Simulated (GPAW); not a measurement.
# Local fields in the dielectric function of TlBr (Pm-3m)

Aim: the dielectric function of TlBr (Pm-3m), with and without local fields.

Method: PBE and many-body steps on it, plane waves, in GPAW 26.7.0.

Report form: the programs' logs are mostly left out.

**1. The starting structure**

The structure is cubic, space group Pm-3m (No. 221). Conventional cell: a = 3.980 Å, b = 3.980 Å, c = 3.980 Å, α = 90.00°, β = 90.00°, γ = 90.00°. Nearest to Tl lie 8 Br at 3.45 Å. Nearest to Br lie 8 Tl at 3.45 Å. Farther neighbours and most contacts between anions are not listed.

Coordinates:

```xyz
2
Lattice="3.9800 0.0000 0.0000 0.0000 3.9800 0.0000 0.0000 0.0000 3.9800" Properties=species:S:1:pos:R:3 pbc="T T T"
Tl    0.0000    0.0000    0.0000
Br    1.9900    1.9900    1.9900
```

The cell and positions come from the Crystallography Open Database and are kept as given unless a step says otherwise. Spin-orbit coupling is left out unless a step names it.

**2. Empty states on the mesh, 8×8×8 mesh, 83 bands**

This step: GPAW 26.7.0; DFT, PBE, plane waves, PAW.

The sums over transitions need many empty states on a uniform mesh; this step solves for them.

The input, run.py:

```python
import json
import numpy as np
from gpaw.mpi import world
from gpaw import GPAW

calc = GPAW('gs.gpw').fixed_density(kpts={'size': (8, 8, 8), 'gamma': True},
    nbands=96,
    convergence={'bands': 83},
    txt='nscf.txt')
calc.write('full.gpw', mode='all')
res = {}
kpts = calc.get_ibz_k_points()
res['kpts'] = kpts
res['eigenvalues'] = [calc.get_eigenvalues(kpt=k) for k in range(len(kpts))]
res['n_electrons'] = calc.get_number_of_electrons()

if world.rank == 0:
    with open('result.json', 'w') as f:
        json.dump(res, f, default=lambda x: x.tolist())
```

The run is started by

```
mpirun -n 12 gpaw python run.py
```

Wall time 27 s (12 MPI ranks of AMD EPYC 7R43, shared host); peak memory 2 GiB; 3.4 min of CPU time.

This step gave:

```yaml
gap: 1.811 eV
k_of_the_valence_top: 0.5, 0, 0
k_of_the_conduction_bottom: 0.5, 0, 0
least_direct_gap: 1.811 eV
k_points_computed: 35
lowest_point_of_the_top_converged_band_above_the_valence_top: 53.5721 eV
```

On this mesh the gap is 1.811 eV.

**3. RPA response**

The response function is computed on a frequency grid, with local fields up to the given cutoff.

This step: linear response, RPA, on PBE, plane waves, PAW.

The input, run.py:

```python
import json
import numpy as np
from gpaw.mpi import world
from gpaw.response.df import DielectricFunction

df = DielectricFunction('full.gpw',
    ecut=50,
    nbands=83,
    eta=0.2,
    frequencies={'type': 'nonlinear', 'domega0': 0.05, 'omega2': 10.0},
    intraband=False,
    txt='df.txt')
res = {'optical': {}, 'eels': []}
for d in 'x':
    y0, y = df.get_dielectric_function(direction=d, xc='RPA', filename=None)
    res['optical'][d] = [y0.real, y0.imag, y.real, y.imag]
res['w'] = df.get_frequencies()
for q_c in [[0.125, 0, 0], [0.25, 0, 0], [0.5, 0, 0], [0.75, 0, 0], [1.25, 0, 0]]:
    res['eels'].append(df.get_eels_spectrum(q_c=q_c, xc='RPA', filename=None))

if world.rank == 0:
    with open('result.json', 'w') as f:
        json.dump(res, f, default=lambda x: x.tolist())
```

The run is started by

```
mpirun -n 12 gpaw python run.py
```

Run time: 26 s. Hardware: 12 MPI ranks; peak memory 3.7 GiB; 3.4 min of CPU time.

This step gave:

| Quantity | Value |
| --- | --- |
| ε at zero frequency | 5.684 |
| the same without local fields | 6.535 |

The static value is 5.68.

RPA, broadening 0.2 eV. ε₂ against photon energy; read off at these points:

| photon energy (eV) | xx, no local fields | xx, local fields |
| --- | --- | --- |
| 0.0 | 0 | 0 |
| 1.0 | 0.139 | 0.121 |
| 2.0 | 0.691 | 0.623 |
| 3.0 | 3.36 | 2.96 |
| 4.0 | 6.49 | 5.28 |
| 4.8 | 11.6 | 9.54 |
| 5.0 | 9.75 | 8.29 |
| 6.0 | 5.26 | 4.47 |
| 7.0 | 3.99 | 3.44 |
| 8.0 | 1.97 | 1.34 |
| 8.4 | 2.93 | 1.91 |
| 9.0 | 2.92 | 2.06 |
| 10.0 | 2.24 | 1.79 |
| 11.0 | 1.27 | 1.06 |
| 12.0 | 1.50 | 1.04 |
| 13.0 | 1.44 | 0.962 |
| 14.0 | 1.37 | 1.22 |
| 15.0 | 1.16 | 1.02 |
| 16.0 | 1.14 | 0.997 |
| 17.0 | 0.585 | 0.647 |
| 18.0 | 0.483 | 0.409 |
| 19.0 | 0.491 | 0.424 |
| 20.0 | 0.308 | 0.376 |
| 21.0 | 0.302 | 0.451 |
| 22.0 | 0.301 | 0.364 |
| 23.0 | 0.308 | 0.380 |
| 24.0 | 0.318 | 0.437 |
| 25.0 | 0.309 | 0.358 |
| 26.0 | 0.245 | 0.282 |
| 27.0 | 0.255 | 0.276 |
| 28.0 | 0.195 | 0.219 |
| 29.0 | 0.247 | 0.237 |
| 30.0 | 0.236 | 0.292 |
| 31.0 | 0.238 | 0.243 |
| 32.0 | 0.248 | 0.244 |
| 33.0 | 0.174 | 0.200 |
| 34.0 | 0.143 | 0.171 |
| 35.0 | 0.186 | 0.185 |
| 36.0 | 0.134 | 0.167 |
| 37.0 | 0.157 | 0.157 |
| 38.0 | 0.148 | 0.142 |
| 39.0 | 0.148 | 0.186 |

The loss function, xx has structure finer than the step of the table below, so its rows give means over 1 eV, whole bins alone (the curve runs from 0 to 39.8 eV). Peaks (eV: height): 8.0: 0.737, 10.8: 0.961, 17.2: 1.85.

Optical limit, local fields. The loss function, xx by energy loss; means over each step:

| energy loss (eV) | loss function, xx |
| --- | --- |
| 1 | 0.00392 |
| 2 | 0.0148 |
| 3 | 0.0417 |
| 4 | 0.0617 |
| 5 | 0.114 |
| 6 | 0.207 |
| 7 | 0.296 |
| 8 | 0.547 |
| 9 | 0.479 |
| 10 | 0.541 |
| 11 | 0.823 |
| 12 | 0.830 |
| 13 | 0.691 |
| 14 | 0.731 |
| 15 | 0.817 |
| 16 | 0.845 |
| 17 | 1.47 |
| 18 | 1.31 |
| 19 | 0.993 |
| 20 | 0.822 |
| 21 | 0.763 |
| 22 | 0.635 |
| 23 | 0.625 |
| 24 | 0.670 |
| 25 | 0.688 |
| 26 | 0.556 |
| 27 | 0.492 |
| 28 | 0.403 |
| 29 | 0.365 |
| 30 | 0.457 |
| 31 | 0.408 |
| 32 | 0.388 |
| 33 | 0.359 |
| 34 | 0.292 |
| 35 | 0.287 |
| 36 | 0.285 |
| 37 | 0.240 |
| 38 | 0.218 |
| 39 | 0.265 |

The -Im 1/eps(q) has structure finer than the step of the table below, so its rows give means over 2 eV, whole bins alone (the curve runs from 0 to 39.8 eV). Peaks (eV: height): q = 0.197 1/A 8.2: 0.668, 12.0: 0.807, 17.2: 1.63; q = 0.395 1/A 8.6: 0.740, 17.2: 1.49; q = 0.789 1/A 9.0: 0.660, 17.6: 1.15, 22.0: 0.948; q = 1.184 1/A 8.8: 0.392, 17.2: 0.696, 22.6: 0.841, 30.0: 0.598; q = 1.973 1/A 17.2: 0.281, 30.8: 0.547, 39.2: 0.369.

RPA, local fields; q along the first reciprocal vector. The -Im 1/eps(q) by energy loss; means over each step:

```csv
energy loss (eV),q = 0.197 1/A,q = 0.395 1/A,q = 0.789 1/A,q = 1.184 1/A,q = 1.973 1/A
2,0.0129,0.00894,0.00476,0.00462,0.00157
4,0.0673,0.0607,0.0472,0.0374,0.0175
6,0.199,0.196,0.185,0.132,0.0568
8,0.503,0.514,0.416,0.309,0.0802
10,0.567,0.497,0.404,0.231,0.0557
12,0.736,0.601,0.355,0.271,0.112
14,0.677,0.652,0.494,0.378,0.152
16,0.904,0.886,0.662,0.471,0.229
18,1.10,1.08,0.954,0.610,0.229
20,0.694,0.694,0.706,0.587,0.233
22,0.608,0.682,0.871,0.751,0.328
24,0.639,0.673,0.741,0.784,0.376
26,0.560,0.568,0.591,0.651,0.361
28,0.412,0.421,0.466,0.514,0.367
30,0.423,0.399,0.403,0.531,0.484
32,0.409,0.410,0.410,0.420,0.471
34,0.323,0.323,0.323,0.332,0.403
36,0.310,0.305,0.307,0.322,0.371
38,0.291,0.286,0.268,0.262,0.323
```

**4. ALDA response**

This step: linear response, ALDA, on PBE, plane waves, PAW.

run.py: that of step 3 with these lines changed.

```diff
@@ -14,7 +14,7 @@
 for d in 'x':
-    y0, y = df.get_dielectric_function(direction=d, xc='RPA', filename=None)
+    y0, y = df.get_dielectric_function(direction=d, xc='ALDA', filename=None)
     res['optical'][d] = [y0.real, y0.imag, y.real, y.imag]
 res['w'] = df.get_frequencies()
-for q_c in [[0.125, 0, 0], [0.25, 0, 0], [0.5, 0, 0], [0.75, 0, 0], [1.25, 0, 0]]:
-    res['eels'].append(df.get_eels_spectrum(q_c=q_c, xc='RPA', filename=None))
+for q_c in [[0.5, 0, 0]]:
+    res['eels'].append(df.get_eels_spectrum(q_c=q_c, xc='ALDA', filename=None))
```

The run is started by

```
mpirun -n 12 gpaw python run.py
```

Run time: 19 s. Hardware: 12 MPI ranks; peak memory 3.5 GiB.

This step gave:

* ε at zero frequency: 5.930
* the same without local fields: 6.535

The static value is 5.93.

ALDA, broadening 0.2 eV. ε₂ against photon energy; read off at these points:

```csv
photon energy (eV),"xx, no local fields","xx, local fields"
0.0,0,0
1.0,0.139,0.128
2.0,0.691,0.651
3.0,3.36,3.16
4.0,6.49,5.79
4.8,11.6,9.99
5.0,9.75,8.51
6.0,5.26,4.53
7.0,3.99,3.47
8.0,1.97,1.48
8.4,2.93,2.30
9.0,2.92,2.52
10.0,2.24,1.91
11.0,1.27,1.08
12.0,1.50,1.04
13.0,1.44,1.04
14.0,1.37,1.28
15.0,1.16,1.06
16.0,1.14,1.04
17.0,0.585,0.620
18.0,0.483,0.440
19.0,0.491,0.472
20.0,0.308,0.399
21.0,0.302,0.431
22.0,0.301,0.370
23.0,0.308,0.379
24.0,0.318,0.424
25.0,0.309,0.347
26.0,0.245,0.278
27.0,0.255,0.279
28.0,0.195,0.220
29.0,0.247,0.256
30.0,0.236,0.285
31.0,0.238,0.234
32.0,0.248,0.245
33.0,0.174,0.192
34.0,0.143,0.160
35.0,0.186,0.183
36.0,0.134,0.148
37.0,0.157,0.149
38.0,0.148,0.138
39.0,0.148,0.179
```

**5. RPA response, local-field cutoff (8×8×8 mesh, 83 bands, screening to 15 eV, broadening 0.2 eV)**

This step: linear response, RPA, on PBE, plane waves, PAW.

run.py: that of step 4 with these lines changed.

```diff
@@ -6,3 +6,3 @@
 df = DielectricFunction('full.gpw',
-    ecut=50,
+    ecut=15,
     nbands=83,
@@ -14,3 +14,3 @@
 for d in 'x':
-    y0, y = df.get_dielectric_function(direction=d, xc='ALDA', filename=None)
+    y0, y = df.get_dielectric_function(direction=d, xc='RPA', filename=None)
     res['optical'][d] = [y0.real, y0.imag, y.real, y.imag]
@@ -18,3 +18,3 @@
 for q_c in [[0.5, 0, 0]]:
-    res['eels'].append(df.get_eels_spectrum(q_c=q_c, xc='ALDA', filename=None))
+    res['eels'].append(df.get_eels_spectrum(q_c=q_c, xc='RPA', filename=None))
```

The run is started by

```
mpirun -n 12 gpaw python run.py
```

Elapsed: 14 s, on 12 MPI ranks; peak memory 3 GiB.

Numbers from this step:

* ε at zero frequency: 6.532
* the same without local fields: 6.535

The static value is 6.53.

**6. RPA response, fewer bands (8×8×8 mesh, 12 bands, screening to 50 eV, broadening 0.2 eV)**

run.py: that of step 5 with these lines changed.

```diff
@@ -6,4 +6,4 @@
 df = DielectricFunction('full.gpw',
-    ecut=15,
-    nbands=83,
+    ecut=50,
+    nbands=12,
     eta=0.2,
@@ -17,3 +17,3 @@
 res['w'] = df.get_frequencies()
-for q_c in [[0.5, 0, 0]]:
+for q_c in []:
     res['eels'].append(df.get_eels_spectrum(q_c=q_c, xc='RPA', filename=None))
```

The run is started by

```
mpirun -n 12 gpaw python run.py
```

It took 15 s on 12 MPI ranks; peak memory 3.2 GiB.

Numbers from this step:

```
ε at zero frequency           : 4.926
the same without local fields : 5.269
```

**7. RPA response, scissors (8×8×8 mesh, 83 bands, screening to 50 eV, broadening 0.2 eV)**

run.py: that of step 6 with these lines changed.

```diff
@@ -7,3 +7,3 @@
     ecut=50,
-    nbands=12,
+    nbands=83,
     eta=0.2,
@@ -11,2 +11,3 @@
     intraband=False,
+    eshift=0.5,
     txt='df.txt')
```

The run is started by

```
mpirun -n 12 gpaw python run.py
```

Run time: 23 s. Hardware: 12 MPI ranks; peak memory 3.5 GiB; 1.8 min of CPU time.

Numbers from this step:

- ε at zero frequency: 5.269
- the same without local fields: 6.031

The static value is 5.27.

The ε₂ has structure finer than the step of the table below, so its rows give means over 2 eV, whole bins alone (the curve runs from 0 to 39.8 eV). Peaks (eV: height): xx, no local fields 5.2: 11.3; xx, local fields 5.2: 9.22.

RPA, broadening 0.2 eV. The ε₂ by photon energy; means over each step:

```csv
photon energy (eV),"xx, no local fields","xx, local fields"
2,0.487,0.436
4,5.26,4.45
6,7.87,6.63
8,3.12,2.51
10,2.51,1.94
12,1.38,1.12
14,1.48,1.12
16,1.17,1.05
18,0.569,0.571
20,0.380,0.415
22,0.294,0.397
24,0.305,0.403
26,0.273,0.321
28,0.225,0.251
30,0.249,0.271
32,0.234,0.242
34,0.164,0.192
36,0.163,0.181
38,0.151,0.149
```

**8. RPA response, tetrahedron integration (8×8×8 mesh, 83 bands, screening to 50 eV, broadening 0.2 eV)**

run.py: that of step 7 with these lines changed.

```diff
@@ -11,3 +11,3 @@
     intraband=False,
-    eshift=0.5,
+    integrationmode='tetrahedron integration',
     txt='df.txt')
```

The run is started by

```
mpirun -n 12 gpaw python run.py
```

Run time: 44 s. Hardware: 12 MPI ranks; peak memory 3.6 GiB.

This step gave:

- ε at zero frequency: 5.610
- the same without local fields: 6.448

The static value is 5.61.

**9. RPA response, no empty band (8×8×8 mesh, 10 bands, screening to 30 eV, broadening 0.2 eV)**

run.py: that of step 8 with these lines changed.

```diff
@@ -6,4 +6,4 @@
 df = DielectricFunction('full.gpw',
-    ecut=50,
-    nbands=83,
+    ecut=30,
+    nbands=10,
     eta=0.2,
@@ -11,3 +11,2 @@
     intraband=False,
-    integrationmode='tetrahedron integration',
     txt='df.txt')
```

The run is started by

```
mpirun -n 12 gpaw python run.py
```

Elapsed: 21 s, on 12 MPI ranks; peak memory 3 GiB.

Numbers from this step:

| Property | Result |
| --- | --- |
| ε at zero frequency | 1 |
| the same without local fields | 1 |

The run ended normally, though the input holds a fault or crude settings.

The fault put into this input: no empty band.

**10. The runs together**

Times are wall times on 12 MPI ranks of AMD EPYC 7R43, shared host, good to a factor of about two.

```csv
run,ε(0),without local fields,time
RPA response,5.68,6.54,26 s
ALDA response,5.93,6.54,19 s
"RPA response, local-field cutoff (8×8×8 mesh, 83 bands, screening to 15 eV, broadening 0.2 eV)",6.53,6.54,14 s
"RPA response, fewer bands (8×8×8 mesh, 12 bands, screening to 50 eV, broadening 0.2 eV)",4.93,5.27,15 s
"RPA response, scissors (8×8×8 mesh, 83 bands, screening to 50 eV, broadening 0.2 eV)",5.27,6.03,23 s
"RPA response, tetrahedron integration (8×8×8 mesh, 83 bands, screening to 50 eV, broadening 0.2 eV)",5.61,6.45,44 s
```

**11. What came out**

```
RPA response                                                                                        : ε(0) 5.68
ALDA response                                                                                       : ε(0) 5.93
RPA response, local-field cutoff (8×8×8 mesh, 83 bands, screening to 15 eV, broadening 0.2 eV)      : ε(0) 6.53
RPA response, fewer bands (8×8×8 mesh, 12 bands, screening to 50 eV, broadening 0.2 eV)             : ε(0) 4.93
RPA response, scissors (8×8×8 mesh, 83 bands, screening to 50 eV, broadening 0.2 eV)                : ε(0) 5.27
RPA response, tetrahedron integration (8×8×8 mesh, 83 bands, screening to 50 eV, broadening 0.2 eV) : ε(0) 5.61
```

What this shows: In the optical limit the electronic ε(0) is 5.68, against 6.54 without local fields. ALDA response: ε(0) = 5.93. RPA response, local-field cutoff (8×8×8 mesh, 83 bands, screening to 15 eV, broadening 0.2 eV): ε(0) = 6.53. RPA response, fewer bands (8×8×8 mesh, 12 bands, screening to 50 eV, broadening 0.2 eV): ε(0) = 4.93. RPA response, scissors (8×8×8 mesh, 83 bands, screening to 50 eV, broadening 0.2 eV): ε(0) = 5.27. RPA response, tetrahedron integration (8×8×8 mesh, 83 bands, screening to 50 eV, broadening 0.2 eV): ε(0) = 5.61. ε(0) converges slowly with a Γ-centred mesh, and this one is not shown settled. Unless a shift is named, the levels are those of the density functional, and only a kernel with a long-range part can bind an exciton.

[Paths, hosts, dates, memory and timing lines, banners, echoed tables and standing remarks are left out of the program output.]

[Logs are printed without paths, hosts, clocks, repeated set-up lines and the standing remarks that a program may print on its own settings, such as how far it seeks lower states.]

[Runs of the session that timed out or met a known fault of the program may be left out.]

[Hosts, paths, dates, database ids (printed as entryN), source tags and the programs' standing remarks are cut or masked in the printed files.]
